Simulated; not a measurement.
# SnSb (Fm-3m): Grüneisen parameters, part 2 of 2

Wanted: mode Grüneisen parameters of SnSb (Fm-3m).

DFT PBEsol, scalar-relativistic, plane waves, PAW; PAW set soft_1.

So far, highest frequency on the path or at a solved wavevector (cm⁻¹): step 2 (phonons on a q mesh) 130; step 4 (phonons at the other volume, volume ratio 0.97) 139.

## 6. Phonons at the other volume, volume ratio 1.03

The phonons are repeated at this volume on the same k and q meshes.

Contents of input.yaml:

```yaml
crystal:
  lattice:
    - [0.0, 3.0732053667, 3.0732053667]
    - [3.0732053667, 0.0, 3.0732053667]
    - [3.0732053667, 3.0732053667, 0.0]
  atoms:
    - { symbol: Sn, position: [0.0, 0.0, 0.0] }
    - { symbol: Sb, position: [0.5, 0.5, 0.5] }
kpoints:
  mp_grid: { grid: [12, 12, 12] }
hamiltonian:
  xc: pbesol
  pseudopotentials: { kind: paw, paw: { folder: soft_1 }, xc_functional: pbe }
scf:
  occupations: { method: methfessel_paxton, width: 0.2 }
output:
  eigenvalues: true
phonons:
  method: dfpt
  qmesh: [4, 4, 4]
  temperatures: { t_max: 1000, t_step: 50 }
  qpath:
    path:
      - [[0.0, 0.0, 0.0], [0.5, 0.0, 0.5], [0.625, 0.25, 0.625]]
      - [[0.375, 0.375, 0.75], [0.0, 0.0, 0.0], [0.5, 0.5, 0.5], [0.5, 0.25, 0.75], [0.5, 0.0, 0.5]]
    npoints: 10
```

Started as:

```console
> dft run input.yaml --threads 4 --pin off --max-ram 10240MiB --backend cpu --events-out ev --progress --plain --runs-dir out
```

Numbers of over 12 decimals in the logs are rounded to 6 here.

The program printed:

```text
[...]
Crystal: 2 atoms, lattice volume = 58.050 Å³
Basis set: ecut = 420 eV, 1139 PW (Γ), exchange–correlation on 60×60×60 points (8 copies of the dense FFT grid, shifted against one another)
Bands: 19, of which v1, the nominal top of the filled ones, is band 15 counted from 1 (14 counted from 0)
Symmetry: 48 space group operations
k-points: 72 of 1728
[...]
k-point 71: bands = [... 11 lower, 2.9701, 5.7228, 5.7228, 10.9135, 11.6737, 15.5873, 15.5873, 17.7188]
[...]
ASR residual: 7.292e-5 → 0.000e0 eV/Å²; symmetrization residual: 2.938e-5 eV/Å²
  ASR residual per site (eV/Å²): 2.27e-5 7.29e-5
  Γ frequencies (cm⁻¹): 0.00 0.00 0.00 68.30 68.30 68.30
--- Phonons (arbitrary-q DFPT): 8 irreducible q on the 4×4×4 mesh ---
[...]
interpolated dispersion: 62 rows × 6 modes
[...]
[key lines of the parts left out:]
SCF converged after 10 iterations
Free energy (F): -12358.048654 eV
Fermi energy:    9.964121 eV
```

It took 5 min on 4 threads of Arm Neoverse V2, shared host; peak memory 4.2 GiB.

Numbers from this step:

```yaml
sum_rule_residual_before_enforcement: 7.29e-5 eV/Å²
highest_frequency_on_the_path_or_at_a_solved_wavevector: 123.9 cm⁻¹
mean_frequency: 82.3 cm⁻¹
debye_temperature_second_moment: 160 K
logarithmic_mean_frequency: 77.3 cm⁻¹
highest_optical_mode_at_the_zone_centre_no_lo_to_term: 68.3 cm⁻¹
lowest_optical_zone_centre_mode: 68.3 cm⁻¹
lowest_mode_on_the_q_mesh_acoustic_modes_at_gamma_apart: 24.83 cm⁻¹
zero_point_energy_per_atom: 15.3 meV
heat_capacity_at_300_k: 24.59 J/(mol atoms K)
vibrational_entropy_at_300_k: 49.88 J/(mol atoms K)
```

The highest optical mode at the zone centre (no LO-TO term) is 68.3 cm⁻¹, -11.3 cm⁻¹ against the base run.

## 7. Grüneisen parameters

The Grüneisen parameter of a mode is minus the logarithmic change of its frequency with volume, −d ln ω / d ln V; weighted by heat capacity it gives the expansion.

This step gave:

```
bulk modulus : 60.1 GPa
```

Phonon branches along the path, in cm⁻¹:

| point | branch 1 | branch 2 | branch 3 | branch 4 | branch 5 | branch 6 |
| --- | --- | --- | --- | --- | --- | --- |
| Γ | 0 | 0 | 0 | 80 | 80 | 80 |
| halfway | 27 | 27 | 90 | 90 | 104 | 110 |
| X | 24 | 24 | 36 | 92 | 92 | 126 |
| halfway | 34 | 38 | 42 | 100 | 100 | 124 |
| U | 31 | 64 | 71 | 111 | 112 | 119 |
| jump to K | 31 | 64 | 71 | 111 | 112 | 119 |
| halfway | 40 | 79 | 92 | 94 | 104 | 117 |
| Γ | 0 | 0 | 0 | 80 | 80 | 80 |
| halfway | 59 | 59 | 74 | 95 | 95 | 113 |
| L | 102 | 102 | 103 | 103 | 117 | 130 |
| halfway | 68 | 72 | 106 | 107 | 119 | 120 |
| W | 38 | 38 | 101 | 101 | 115 | 115 |
| halfway | 34 | 35 | 60 | 103 | 105 | 122 |
| X | 24 | 24 | 36 | 92 | 92 | 126 |

The same for volume x 0.97:

| point | branch 1 | branch 2 | branch 3 | branch 4 | branch 5 | branch 6 |
| --- | --- | --- | --- | --- | --- | --- |
| Γ | 0 | 0 | 0 | 91 | 91 | 91 |
| X | 23 | 23 | 35 | 105 | 105 | 138 |
| U | 31 | 66 | 74 | 121 | 122 | 131 |
| K | 31 | 66 | 74 | 121 | 122 | 131 |
| Γ | 0 | 0 | 0 | 91 | 91 | 91 |
| L | 108 | 108 | 108 | 108 | 124 | 136 |
| W | 37 | 37 | 107 | 107 | 127 | 127 |
| X | 23 | 23 | 35 | 105 | 105 | 138 |

The same for volume x 1.03:

| point | branch 1 | branch 2 | branch 3 | branch 4 | branch 5 | branch 6 |
| --- | --- | --- | --- | --- | --- | --- |
| Γ | 0 | 0 | 0 | 68 | 68 | 68 |
| X | 25 | 25 | 37 | 79 | 79 | 115 |
| U | 32 | 62 | 68 | 101 | 102 | 107 |
| K | 32 | 62 | 68 | 101 | 102 | 107 |
| Γ | 0 | 0 | 0 | 68 | 68 | 68 |
| L | 96 | 96 | 97 | 97 | 110 | 124 |
| W | 38 | 38 | 95 | 95 | 103 | 103 |
| X | 25 | 25 | 37 | 79 | 79 | 115 |

The first set of phonon branches as a text plot (rows in cm⁻¹):

```
    136 |
    130 |                                      *****
    124 |        ********                     *     **        ***
    118 |                ****  **            *   ********  ***
    113 |    ****        ******  *          *   *        ***
    107 |   *  *        **   ****          *  *** *******  ***
    101 |       *      *    **** ***         *   **     ***   *
     95 |  *    ***** *     *   *         * * * *  *       *   **
     89 |    ***     *     *   ** ***    * * * *    *
     84 | *  **  *               *  **  ***         **
     78 |****              *    *********     *      *      *
     72 |   *             *                 *         *      *
     66 |         **     **      *           *        *
     61 |                *        **       **          *
     55 |               *                               *
     49 |  *            *         **       *            *     *
     43 |           *  *       *    *     *
     38 |            ***    *** **  *     *              ***** **
     32 |              *****             *                  ****
     26 | * *****   ***           **     *                     **
     20 |  *     ***                **
     14 |                               *
      9 | *                          *
      3 |*                            **
         Γ           X  U|K            Γ         L        W     X
```

Mode Grueneisen parameter -dln(w)/dln(V), modes matched by rank; at Γ the acoustic branches take the value of a neighbouring point of the path. Mode grüneisen parameters along the path, in :

| point | branch 1 | branch 2 | branch 3 | branch 4 | branch 5 | branch 6 |
| --- | --- | --- | --- | --- | --- | --- |
| Γ | -0.36 | -0.36 | 1.99 | 4.74 | 4.74 | 4.74 |
| halfway | -0.25 | -0.25 | 4.47 | 4.47 | 2.16 | 1.57 |
| X | -1.55 | -1.55 | -0.74 | 4.79 | 4.79 | 3.14 |
| halfway | -0.79 | 0.36 | 0.52 | 4.06 | 3.98 | 3.21 |
| U | -0.64 | 1.12 | 1.24 | 2.92 | 3.01 | 3.29 |
| jump to K | -0.64 | 1.12 | 1.24 | 2.92 | 3.01 | 3.29 |
| halfway | 0.00 | 2.20 | 3.09 | 3.56 | 2.34 | 2.17 |
| Γ | -0.33 | 1.77 | 1.74 | 4.74 | 4.74 | 4.74 |
| halfway | 1.76 | 1.76 | 1.81 | 3.41 | 3.41 | 2.72 |
| L | 1.91 | 1.91 | 1.83 | 1.83 | 1.87 | 1.60 |
| halfway | 1.24 | 1.15 | 1.94 | 2.01 | 2.60 | 2.64 |
| W | -0.40 | -0.40 | 2.00 | 1.98 | 3.43 | 3.43 |
| halfway | -0.75 | -0.62 | 1.40 | 4.02 | 3.16 | 3.26 |
| X | -1.55 | -1.55 | -0.74 | 4.79 | 4.79 | 3.14 |

The mode Grüneisen parameters as a text plot (rows in , shown from -1.6 to 5.2 only):

```
   5.05 |  * **                  *   *
   4.77 |**         ***               ***                       *
   4.49 |    ***                     *  **                     *
   4.21 | *     ****                *    **                   *
   3.93 |       *      *                   *
   3.65 |               *       *   *     *                  **
   3.37 |               *** *  *  **        *            ******
   3.09 |  *        **** ***    * **       * *          *   ** **
   2.80 |         **      ** **  *          *          *
   2.52 |   ***  *         ****  *            *      **
   2.24 |      **           ******           ***    **     *
   1.96 |******              *** ****          *************
   1.68 |      **           *       ****************        **
   1.40 |                  **           **          **
   1.12 |        *       **                           **      *
   0.84 |         **    *                              **
   0.56 |              *                                *
   0.28 |              *
   0.00 |           *       ********                           *
  -0.29 |*******           *        ****                 ***
  -0.57 |       *        **                                 **
  -0.85 |        *   ****                                     ***
  -1.13 |             *                                        *
  -1.41 |         ** *                                          *
         Γ           X  U|K            Γ         L        W     X
```

(dS/dlnV)/C_V. Table of thermodynamic Grueneisen parameter by temperature:

| temperature (K) | thermodynamic Grueneisen parameter |
| --- | --- |
| 50 | 1.81 |
| 100 | 1.99 |
| 150 | 2.02 |
| 200 | 2.03 |
| 250 | 2.04 |
| 300 | 2.04 |
| 350 | 2.04 |
| 400 | 2.04 |
| 450 | 2.04 |
| 500 | 2.05 |
| 550 | 2.04 |
| 600 | 2.05 |
| 650 | 2.05 |
| 700 | 2.05 |
| 750 | 2.05 |
| 800 | 2.05 |
| 850 | 2.05 |
| 900 | 2.05 |
| 950 | 2.05 |
| 1000 | 2.05 |

Gamma C_V/(B V) at the static volume. Table of volume expansion by temperature:

| temperature (K) | volume expansion (1e-6/K) |
| --- | --- |
| 50 | 26.4 |
| 100 | 42.1 |
| 150 | 46.3 |
| 200 | 47.9 |
| 250 | 48.7 |
| 300 | 49.1 |
| 350 | 49.4 |
| 400 | 49.5 |
| 450 | 49.6 |
| 500 | 49.7 |
| 550 | 49.8 |
| 600 | 49.8 |
| 650 | 49.9 |
| 700 | 49.9 |
| 750 | 49.9 |
| 800 | 49.9 |
| 850 | 50.0 |
| 900 | 50.0 |
| 950 | 50.0 |
| 1000 | 50.0 |

## 8. Summary of results

```
bulk modulus                               : 60.1 GPa
thermodynamic Grüneisen parameter at 300 K : 2.041
volume expansion at 300 K, estimated       : 49.09 × 10⁻⁶ K⁻¹
```

What this shows: By this estimate the volume grows by 49.1 × 10⁻⁶ per kelvin at 300 K. The highest optical mode at Γ goes from 91 to 68 cm⁻¹ as the cell grows, a Grüneisen parameter of 4.75. Mode parameters on the path run from -1.6 to 5.4, with a median of 2.0. Modes with negative values stiffen as the cell grows and pull against the expansion. Branches are matched by rank, so values near crossings are rough. The expansion is the Grüneisen estimate at the static volume, with the static bulk modulus. With no gap, or one that is small against the smearing, the frequencies hang on the k mesh and the smearing, most of all near Kohn anomalies. The phonon runs are without spin polarisation, although the cell has an odd electron count. Spin-orbit coupling is left out, which can matter for the heavy elements here. The PAW files were made for PBE and serve the other functionals too. A phonon run warned that its eigensolver left some bands unconverged in a pass.

[Logs are printed without paths, hosts, clocks, repeated set-up lines and the standing remarks that a program may print on its own settings, such as how far it seeks lower states.]

[Hosts, paths, dates, database ids (printed as entryN), source tags and the programs' standing remarks are cut or masked in the printed files.]
